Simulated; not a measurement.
# BP (F-43m): Sb_B, q = 0

Wanted: the geometry of Sb_B at charge 0 in BP (F-43m), and the states that it brings. We take a cell of 54 host atoms with 1 B taken out and 1 Sb put in.

Main program and level: unnamed code; plane-wave PAW DFT, r2SCAN; relaxation and single points of a defect supercell.

### Step 1. Starting point

The cell holds 54 atoms: 26 B, 27 P and 1 Sb. Cell: a = 9.623 Å, b = 9.623 Å, c = 9.623 Å, α = 60.0°, β = 60.0°, γ = 60.0°. It derives from BP (space group F-43m). Nearest the centre at fractional (0.667, 0.333, 0.667): Sb47 at 0.00 Å, P22 at 1.96 Å, P40 at 1.96 Å, P24 at 1.96 Å, P28 at 1.96 Å, B41 at 3.21 Å, B35 at 3.21 Å, B29 at 3.21 Å.

As a file:

```xyz
54
Lattice="0.0000 6.8046 6.8046 6.8046 0.0000 6.8046 6.8046 6.8046 0.0000" Properties=species:S:1:pos:R:3 pbc="T T T"
B     0.0000    0.0000    0.0000
P     3.4023    3.4023    3.4023
B     2.2682    2.2682    0.0000
P     5.6705    5.6705    3.4023
B     4.5364    4.5364    0.0000
P     7.9386    7.9386    3.4023
B     2.2682    0.0000    2.2682
P     5.6705    3.4023    5.6705
B     4.5364    2.2682    2.2682
P     7.9386    5.6705    5.6705
B     6.8046    4.5364    2.2682
P    10.2068    7.9386    5.6705
B     4.5364    0.0000    4.5364
P     7.9386    3.4023    7.9386
B     6.8046    2.2682    4.5364
P    10.2068    5.6705    7.9386
B     9.0727    4.5364    4.5364
P    12.4750    7.9386    7.9386
B     0.0000    2.2682    2.2682
P     3.4023    5.6705    5.6705
B     2.2682    4.5364    2.2682
P     5.6705    7.9386    5.6705
B     4.5364    6.8046    2.2682
P     7.9386   10.2068    5.6705
B     2.2682    2.2682    4.5364
P     5.6705    5.6705    7.9386
B     4.5364    4.5364    4.5364
P     7.9386    7.9386    7.9386
B     6.8046    6.8046    4.5364
P    10.2068   10.2068    7.9386
B     4.5364    2.2682    6.8046
P     7.9386    5.6705   10.2068
B     6.8046    4.5364    6.8046
P    10.2068    7.9386   10.2068
B     9.0727    6.8046    6.8046
P    12.4750   10.2068   10.2068
B     0.0000    4.5364    4.5364
P     3.4023    7.9386    7.9386
B     2.2682    6.8046    4.5364
P     5.6705   10.2068    7.9386
B     4.5364    9.0727    4.5364
P     7.9386   12.4750    7.9386
B     2.2682    4.5364    6.8046
P     5.6705    7.9386   10.2068
B     4.5364    6.8046    6.8046
P     7.9386   10.2068   10.2068
Sb    6.8046    9.0727    6.8046
P    10.2068   12.4750   10.2068
B     4.5364    4.5364    9.0727
P     7.9386    7.9386   12.4750
B     6.8046    6.8046    9.0727
P    10.2068   10.2068   12.4750
B     9.0727    9.0727    9.0727
P    12.4750   12.4750   12.4750
```

Screening for the image-charge correction: ε∞ = 9.31, ε0 = 9.42, computed on the host (DFPT, PBEsol, on the r2SCAN cell), and a cell off the functional's own equilibrium shifts the ionic part.

The cell's shortest repeat is 9.6 Å.

### Step 2. Relaxation, r2SCAN

Random displacements of about 0.05 Å break the site symmetry at the start, so that the relaxation can reach a distorted minimum if there is one. Forces are taken on a 2×2×2 shifted mesh.

q0.relax/input.yaml

```yaml
crystal:
  lattice:
    - [0.0, 2.26818541, 2.26818541]
    - [2.26818541, 0.0, 2.26818541]
    - [2.26818541, 2.26818541, 0.0]
  atoms:
    - { symbol: B, position: [0.0, 0.0, 0.0] }
    - { symbol: P, position: [0.75, 0.75, 0.75] }
  supercell: [3, 3, 3]
  defects: [{ substitution: { at: 46, symbol: Sb } }]
basis:
  ecutwfc: 500
  xc_grid: 2
hamiltonian:
  xc: r2scan
  pseudopotentials: { kind: paw, paw: { folder: soft_1 } }
kpoints:
  mp_grid: { grid: [2, 2, 2], shift: [0.5, 0.5, 0.5] }
scf:
  occupations: { method: fixed }
  max_iter: 100
output:
  forces: true
  charged_corrections: { epsilon: 9.31, static_epsilon: 9.42 }
relax:
  f_tol: 0.02
  max_steps: 80
  random_displacement: { amplitude: 0.05, seed: 2410 }
checkpoint:
  write: "../q0.relax.run"
  compress: false
  write_wavefunctions: true
  write_every: 100000
```

Run with:

```console
dft run input.yaml --threads 4 --pin off --max-ram 7536MiB --backend cpu --events-out ev --progress --plain --runs-dir out
```

Numbers of over 12 decimals in the logs are rounded to 6 here.

Log:

```text
[... repeated set-up lines and file paths are left out, and long positions are rounded to six places ...]
Engine: dft, x86_64-unknown-linux-gnu
Pseudopotentials: kind: paw
Pseudopotential: B, paw, valence charge 3, recommended cutoff 500 eV (meta_gga), soft_1/B.paw
Pseudopotential: P, paw, valence charge 5, recommended cutoff 500 eV (meta_gga), soft_1/P.paw
Pseudopotential: Sb, paw, valence charge 15, recommended cutoff 500 eV (meta_gga), soft_1/Sb.paw
Functional definition: r2SCAN
  parameter k0 = 0.174
  parameter k1 = 0.065
  parameter a1 = 4.9479
  exchange = r2scan_x(k0 = k0, k1 = k1, a1 = a1)
  correlation = r2scan_c
Crystal: 54 atoms, lattice volume = 630.129 Å³
Basis set: ecut = 500 eV, 16049 PW (Γ), exchange–correlation on 144×144×144 points (8 copies of the dense FFT grid, shifted against one another)
Bands: 168, of which v1, the nominal top of the filled ones, is band 114 counted from 1 (113 counted from 0)
Symmetry: 1 space group operations
k-points: 4 of 8 (time reversal used)
Non-local potential: B, projectors of the file, l = 0: 2, l = 1: 2, l = 2: 1
Non-local potential: P, projectors of the file, l = 0: 2, l = 1: 2, l = 2: 1
Non-local potential: Sb, projectors of the file, l = 0: 2, l = 1: 2, l = 2: 2, l = 3: 1
PAW form: soft (Blöchl's): semilocal exchange-correlation on the pseudo side does not see the compensation charge
PAW frozen core: B, regenerated for the run's functional (the file was generated under x = pbe(κ = 0.804, μ = 0.219515), c = pbe(β = 0.066725))
PAW frozen core: P, regenerated for the run's functional (the file was generated under x = pbe(κ = 0.804, μ = 0.219515), c = pbe(β = 0.066725))
PAW frozen core: Sb, regenerated for the run's functional (the file was generated under x = pbe(κ = 0.804, μ = 0.219515), c = pbe(β = 0.066725))
PAW one-centre angular grid: B, 302 points (default); XC on 223 of its mesh's 2233 points in the sphere
PAW one-centre angular grid: P, 302 points (default); XC on 160 Gauss nodes
PAW one-centre angular grid: Sb, 590 points (default); XC on 160 Gauss nodes
Initial density: superposition of atomic densities (chi_scale 0.1, normalization cell, long waves kept (reshape's long-wave potential 0.02 eV rms))
Initial wavefunctions: pseudopotential atomic-orbital guess
Functional: x = r2scan, c = r2scan; τ floored in thin density (d = 2e-4 eV/Å³)
SCF iter   1: F=—  HF=-31084.285646 eV  |F-HF|=—  |Δ(HF+E_count)|=         —  Δρ=8.57e-2  dr2=5.14e1  dr2_τ=5.68e0  ethr=3.10e-3  ⟨swp⟩=7.8  Hψ=2850  notcnv=0  defer=202
preconditioner: auto → Resta (q_TF=auto, 2.303 Å⁻¹)  ε∞=4.5  [insulator: Δε(μ)=0.117 eV  Ē_g=11.734 eV  n_scr=136 (ndim 8)  ℏωp=21.8 eV  f_vac=0.000  ε∞_Penn≈4.5]
SCF iter   2: F=—  HF=-31075.094806 eV  |F-HF|=—  |Δ(HF+E_count)|=    9.19e0  Δρ=4.28e-2  dr2=1.10e1  dr2_τ=2.46e-1  ethr=3.10e-3  ⟨swp⟩=3.8  Hψ=1183  notcnv=0  defer=206
SCF iter   3: F=—  HF=-31074.037029 eV  |F-HF|=—  |Δ(HF+E_count)|=    1.06e0  Δρ=8.65e-3  dr2=5.12e-1  dr2_τ=1.75e-2  ethr=3.10e-3  ⟨swp⟩=3.0  Hψ=954  notcnv=0  defer=200
SCF iter   4: F=—  HF=-31074.058445 eV  |F-HF|=—  |Δ(HF+E_count)|=   2.14e-2  Δρ=1.52e-3  dr2=2.17e-2  dr2_τ=9.39e-4  ethr=2.24e-4  ⟨swp⟩=4.5  Hψ=1139  notcnv=0  defer=208
SCF iter   5: F=—  HF=-31074.061610 eV  |F-HF|=—  |Δ(HF+E_count)|=   3.16e-3  Δρ=5.43e-4  dr2=2.97e-3  dr2_τ=1.01e-4  ethr=9.52e-6  ⟨swp⟩=4.2  Hψ=1214  notcnv=0  defer=208
SCF iter   6: F=—  HF=-31074.061588 eV  |F-HF|=—  |Δ(HF+E_count)|=   2.16e-5  Δρ=8.56e-5  dr2=5.82e-5  dr2_τ=2.98e-6  ethr=1.30e-6  ⟨swp⟩=3.8  Hψ=1105  notcnv=0  defer=208
SCF iter   7: F=-31074.061595 eV  HF=-31074.061598 eV  |F-HF|=2.26e-6  |Δ(HF+E_count)|=   9.68e-6  Δρ=1.91e-5  dr2=3.86e-6  dr2_τ=1.83e-7  ethr=4.39e-9  ⟨swp⟩=7.0  Hψ=2477  notcnv=0
SCF 1 converged in 7 iterations: F = -31074.061595 eV  dr2 = 3.86e-6
  greatest PAW one-centre occupation: 0.995 electrons in one spin orbital (limit 2), on the Sb atom at site 46 (counted from 0), in its partial waves of l = 2
relax step   1: F+E_penalty+E_count = -31074.06159539 eV  Δ(F+E_penalty+E_count) = +0.000e0 eV  max|allowed force component| = 1.228e1 eV/Å  Δτ_max = 0.0000 Å  (7 SCF iters, dr2 threshold 1.00e-5 eV, accepted)
[... the SCF cycles and remarks between the steps are left out from here to the last step ...]
relax step   2: F+E_penalty+E_count = -31082.46531651 eV  Δ(F+E_penalty+E_count) = -8.404e0 eV  max|allowed force component| = 4.859e0 eV/Å  Δτ_max = 0.1950 Å  (5 SCF iters, dr2 threshold 1.00e-4 eV, accepted)
relax step   3: F+E_penalty+E_count = -31085.91911568 eV  Δ(F+E_penalty+E_count) = -3.454e0 eV  max|allowed force component| = 5.584e-1 eV/Å  Δτ_max = 0.2000 Å  (5 SCF iters, dr2 threshold 1.00e-4 eV, accepted)
relax step   4: F+E_penalty+E_count = -31086.00080603 eV  Δ(F+E_penalty+E_count) = -8.169e-2 eV  max|allowed force component| = 1.192e-1 eV/Å  Δτ_max = 0.0340 Å  (4 SCF iters, dr2 threshold 1.95e-5 eV, accepted)
relax step   5: F+E_penalty+E_count = -31086.00426357 eV  Δ(F+E_penalty+E_count) = -3.458e-3 eV  max|allowed force component| = 4.057e-2 eV/Å  Δτ_max = 0.0113 Å  (5 SCF iters, dr2 threshold 8.89e-7 eV, accepted)
relax step   6: F+E_penalty+E_count = -31086.00373915 eV  Δ(F+E_penalty+E_count) = +5.244e-4 eV  max|allowed force component| = 6.383e-2 eV/Å  Δτ_max = 0.0160 Å  (6 SCF iters, rejected (line search))
SCF iter   1: F=—  HF=-31086.004377 eV  |F-HF|=—  |Δ(HF+E_count)|=         —  Δρ=3.30e-4  dr2=5.18e-4  dr2_τ=6.57e-4  ethr=1.93e-6  ⟨swp⟩=6.0  Hψ=1782  notcnv=0  defer=208
SCF iter   2: F=—  HF=-31086.004934 eV  |F-HF|=—  |Δ(HF+E_count)|=   5.57e-4  Δρ=1.81e-4  dr2=1.21e-4  dr2_τ=1.49e-6  ethr=2.27e-7  ⟨swp⟩=2.0  Hψ=1162  notcnv=0  defer=208
SCF iter   3: F=—  HF=-31086.004933 eV  |F-HF|=—  |Δ(HF+E_count)|=   1.20e-6  Δρ=4.66e-5  dr2=1.08e-5  dr2_τ=3.16e-7  ethr=5.30e-8  ⟨swp⟩=2.0  Hψ=730  notcnv=0  defer=204
SCF iter   4: F=—  HF=-31086.004734 eV  |F-HF|=—  |Δ(HF+E_count)|=   1.99e-4  Δρ=8.72e-6  dr2=4.10e-7  dr2_τ=2.05e-8  ethr=4.73e-9  ⟨swp⟩=2.5  Hψ=892  notcnv=0  defer=199
SCF iter   5: F=-31086.004735 eV  HF=-31086.004735 eV  |F-HF|=5.41e-9  |Δ(HF+E_count)|=   1.28e-7  Δρ=3.01e-6  dr2=6.69e-8  dr2_τ=1.24e-9  ethr=4.39e-11  ⟨swp⟩=5.8  Hψ=2268  notcnv=0
SCF 7 converged in 5 iterations: F = -31086.004735 eV  dr2 = 6.69e-8
relax step   7: F+E_penalty+E_count = -31086.00473454 eV  Δ(F+E_penalty+E_count) = -4.710e-4 eV  max|allowed force component| = 1.059e-2 eV/Å  Δτ_max = 0.0078 Å  (5 SCF iters, accepted)
NSCF: frozen V_eff on 4 k-points
the band table was solved once a step of the walk had ended and its energy, with any forces and stress, was formed, with the checks that follow a solve (4038 applications of the Hamiltonian). They found nothing against the state; [...]
iter 1 solved again at ethr=2.93e-11 eV; its pass at ethr=3.10e-3 eV (dr2=6.69e-8 eV) is discarded
SCF iter   1: F=—  HF=-31086.004735 eV  |F-HF|=—  |Δ(HF+E_count)|=         —  Δρ=3.01e-6  dr2=6.69e-8  dr2_τ=1.24e-9  ethr=2.93e-11  ⟨swp⟩=1.0  Hψ=1880  notcnv=0
SCF iter   2: F=-31086.004735 eV  HF=-31086.004735 eV  |F-HF|=7.48e-9  |Δ(HF+E_count)|=   8.19e-9  Δρ=1.80e-6  dr2=1.65e-8  dr2_τ=2.56e-10  ethr=2.93e-11  ⟨swp⟩=4.0  Hψ=1741  notcnv=0
SCF 8 converged in 2 iterations: F = -31086.004735 eV  dr2 = 1.65e-8
NSCF: frozen V_eff on 4 k-points
the band table was solved once a step of the walk had ended and its energy, with any forces and stress, was formed, with the checks that follow a solve (2520 applications of the Hamiltonian). They found nothing against the state; [...]
SCF converged after 2 iterations
Free energy (F): -31086.004735 eV
Harris-Foulkes:  -31086.004735 eV  (|F-HF|=7.48e-9)
Internal energy: -31086.004735 eV  (E = F + TS)
E sigma→0 (E₀):  -31086.004735 eV
Fermi energy:    11.026360 eV
--- Per-component energies (eV) ---
  E_band       = 412.402153
  E_kinetic    = 3407.369404
  E_local      = -3499.948227  (includes V_loc(G=0)·N_el)
  E_nonlocal   = 1437.374709
  E_hartree    = 1295.301094
  E_xc         = -2811.547240
  E_vxc        = -3014.197792  (∫ρ·V_xc dr)
  E_paw        = -21922.082179  (= ΣΔE_a)
  E_vpaw       = -646.847819  (= ΣTr[D̂ρ^β])
  E_aug_tail   = 0.000051  (compensation charges beyond the density's cutoff)
  E_vtau       = 138.049404  (kinetic-family band-sum trace: ∫τ·v_τ [+ j·A + Jᵃ·Aᵃ] dr)
  E_ewald      = -8990.046166
  E_core_change = -2.426181  (= ΣΔE_core)
  E_smearing   = -0.000000  (= −TS)
  E_closure    = 0.000000  (closes the sum)
  Σ components = -31086.004735   (vs F -31086.004735, Δ=0.00e0)
--- Forces (eV/Å), atoms counted from 1 ---
  atom   1  B     -0.00076173     0.00060907     0.00092558
  atom   2  P     -0.00064398     0.00003423     0.00072426
  [... 19 atoms left out ...]
  atom  22  P      0.00823991     0.01059633     0.00830902
  [... 1 atom left out ...]
  atom  24  P      0.00141228     0.00261580    -0.00255829
  atom  25  B     -0.00067527    -0.00374597     0.00039995
  [... 2 atoms left out ...]
  atom  28  P     -0.00006460     0.00007691    -0.00084000
  atom  29  B     -0.00322438     0.00049833     0.00092908
  [... 5 atoms left out ...]
  atom  35  B      0.00030774    -0.00123307    -0.00295774
  [... 4 atoms left out ...]
  atom  40  P      0.00217509    -0.00010208    -0.00173172
  atom  41  B      0.00099112    -0.00451697     0.00146581
  [... 3 atoms left out ...]
  atom  45  B      0.00082345     0.00041288    -0.00326933
  [... 1 atom left out ...]
  atom  47  Sb    -0.00164254     0.00089598    -0.00121405
  [... 7 atoms left out ...]
  max |Σ_I F_I| component: 1.47e-3 eV/Å
--- Band table (eV) ---
  k-point 0: bands = ["-20.4403", "-20.4401", "-20.4377", "-20.3722", [... 160 left out ...] "16.0689", "16.1346", "16.1346", "17.0958"]
  k-point 1: bands = ["-20.4403", "-20.4401", "-20.4377", "-20.3722", [... 160 left out ...] "16.0329", "16.1438", "16.1521", "16.2317"]
  [... further k-points left out ...]
--- Relaxed structure (7 steps of the walk, 6 accepted, 0 SCFs on fresh bases) ---
  F+E_penalty+E_count = -31086.00473454 eV   max|allowed force component| = 1.059e-2 eV/Å
  atoms:
    - { symbol: B, position: [0.000257, -0.000125, 0.000414] }
    - { symbol: P, position: [0.249748, 0.250871, 0.249865] }
    [... 19 atoms left out ...]
    - { symbol: P, position: [0.568903, 0.236049, 0.569038] }
    [... 1 atom left out ...]
    - { symbol: P, position: [0.565301, 0.232448, 0.968260] }
    - { symbol: B, position: [0.326665, 0.334757, 0.004975] }
    [... 2 atoms left out ...]
    - { symbol: P, position: [0.565241, 0.635452, 0.565379] }
    - { symbol: B, position: [0.327636, 0.335003, 0.668009] }
    [... 5 atoms left out ...]
    - { symbol: B, position: [0.326652, 0.671978, 0.667766] }
    [... 4 atoms left out ...]
    - { symbol: P, position: [0.968329, 0.232362, 0.565385] }
    - { symbol: B, position: [0.667867, -0.005232, 0.668016] }
    [... 3 atoms left out ...]
    - { symbol: B, position: [0.667870, 0.334999, 0.327765] }
    [... 1 atom left out ...]
    - { symbol: Sb, position: [0.669048, 0.336190, 0.669016] }
    [... 7 atoms left out ...]
```

The job ended after 1.7 min (4 threads of Intel Xeon Platinum 8488C (Sapphire Rapids), shared host; peak memory 3.1 GiB; 6.6 min of CPU time).

Step by step:

```csv
step,energy less that of the first step (eV),largest force component (eV/Å)
1,0.0000,12.2828
2,-8.4037,4.8595
3,-11.8575,0.5584
4,-11.9392,0.1192
5,-11.9427,0.0406
6,-11.9421,0.0638
7,-11.9431,0.0106
```

Relaxation step 6 was tried and not accepted.

The atoms that moved most (Å, from the sites as typed, ahead of the random displacement, the mean shift of all atoms taken out):

| atom | dx | dy | dz | length |
| --- | --- | --- | --- | --- |
| P40 | -0.247 | 0.228 | 0.228 | 0.406 |
| P28 | 0.228 | -0.247 | 0.228 | 0.406 |
| P24 | 0.227 | 0.227 | -0.246 | 0.404 |
| P22 | -0.197 | -0.197 | -0.197 | 0.341 |
| B51 | -0.013 | -0.039 | 0.039 | 0.057 |
| B5 | -0.039 | 0.039 | -0.013 | 0.057 |
| B9 | -0.039 | -0.013 | 0.039 | 0.057 |
| B35 | 0.039 | -0.039 | -0.013 | 0.057 |

The largest force component ends at 0.0106 eV/Å, within the tolerance of 0.02 eV/Å. The energy fell by 11.94 eV, counted from the randomly displaced start.

Neighbours of Sb47 at the end:

```csv
atom,distance (Å)
P24,2.352
P28,2.352
P40,2.352
P22,2.359
B53,3.216
B11,3.216
B43,3.217
B51,3.263
B9,3.263
B35,3.264
B5,3.264
B25,3.264
B37,3.264
B45,3.295
B29,3.296
B41,3.296
```

[end of part 1 of 2]

[Logs are printed without paths, hosts, clocks, repeated set-up lines and the standing remarks that a program may print on its own settings, such as how far it seeks lower states.]

[Hosts, paths, dates, database ids (printed as entryN), source tags and the programs' standing remarks are cut or masked in the printed files.]

[A defect's name tells the site on which it was built; relaxed atoms can leave that site.]

[For some hosts the program warned that the k-mesh of the response run may be too coarse for force constants and the static dielectric constant; such warnings are not shown here.]
